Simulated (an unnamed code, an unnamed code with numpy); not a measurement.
## MgO (Periclase): pressure against V/V0, fitted and tested on a withheld row

The database entry behind the starting cell differs from later determinations by our own check (about 0.1 % long), so it need not match the best structure at ambient conditions.

System: MgO (Periclase), 1 Mg and 1 O in the cell, space group Fm-3m. Cell as run: a = 2.975, b = 2.975, c = 2.975 Å, angles 60.0, 60.0, 60.0°, 2 atoms. From the study “MgO (Periclase): band edges against volume”.

Method: DFT r2SCAN, scalar-relativistic, plane waves, PAW; PAW set soft_1 (unnamed code). Settings shared by all rows: cutoff 600 eV, 8×8×8 k-mesh. A parabola through the 5 volumes nearest rest with the conduction minimum at Γ gives dE_g/dlnV = -10.18 eV at V/V0 = 1, and the pressures give a bulk modulus of 167 GPa there, so the gap moves by 61 meV/GPa. Semilocal functionals usually give gaps that are too small, and light masses that are too light along with them. Without spin–orbit coupling the valence top is threefold; the coupling would split off one band and change the heavy-hole masses.

Symmetry fixes shape and sites; hole masses are thermal values and scatter by a few per cent.

Results; the value marked ? is withheld:

```csv
V/V0,pressure (GPa)
0.88,27.58
0.91,19.00
0.94,11.67
0.96,7.38
0.98,3.50
1,0.00
1.02,?
1.04,-6.02
1.06,-8.61
```

Q: Choose a law, fit it, and give the withheld pressure (V/V0 = 1.02).

**Law.** The bulk modulus is B = −dP/d ln V, and it changes with volume, so the pressure is fitted as a parabola in u = ln(V/0.98). In symbols, P = c0 + c1 u + c2 u², with pressure in GPa.

**Fit.** Least squares on 8 rows gives c0 = 3.462, c1 = -182.702 and c2 = 378.521.

```csv
V/V0,u,computed,fit,computed − fit
0.88,-0.10763,27.58,27.511,0.069
0.91,-0.074108,19.00,19.081,-0.081
0.94,-0.041673,11.67,11.733,-0.063
0.96,-0.020619,7.38,7.390,-0.010
0.98,0,3.50,3.462,0.038
1,0.020203,0.00,-0.075,0.075
1.04,0.059423,-6.02,-6.058,0.038
1.06,0.078472,-8.61,-8.544,-0.066
```

At V = 0.98, where u = 0, the slope gives B = −dP/d ln V = 183 GPa. The fit crosses zero pressure at u = 0.0198, V = 0.9996.

**Prediction.** At V/V0 = 1.02, u = 0.040005, so the law predicts -3.241 GPa. The computed value is -3.16 GPa, 0.081 above the prediction. The row lies between fitted rows, so this is an interpolation. The miss is 1.4 times the rms residual of the fit, 0.059.

Wall times in the study that this comes from, which may hold more runs than are used here (unnamed code, r2SCAN, MgO, 2 atoms, k-mesh 8×8×8, cutoff 600 eV), all on 4 threads of Intel Xeon 6975P-C (Granite Rapids), shared host:

| run | dense mesh | runs | wall time |
| --- | --- | --- | --- |
| SCF | – | 10 | 0.37 to 1.3 s each |
| cell relaxation | – | 2 | 0.66 to 1.2 s each |
| SCF, dense-mesh levels and bands, from a saved state | 16×16×16 | 9 | 0.77 to 0.85 s each |
| SCF and states at listed k-points, from a saved state | – | 9 | 0.57 to 0.62 s each |

Each time is that of one step. Some steps read the files of earlier runs, which need not all be listed here.

[Launcher and loader lines and one remark on files are left out of these logs.]

[Logs are printed without paths, hosts, clocks, repeated set-up lines and the standing remarks that a program may print on its own settings, such as how far it seeks lower states.]

[Hosts, paths, dates, database ids (printed as entryN), source tags and the programs' standing remarks are cut or masked in the printed files.]
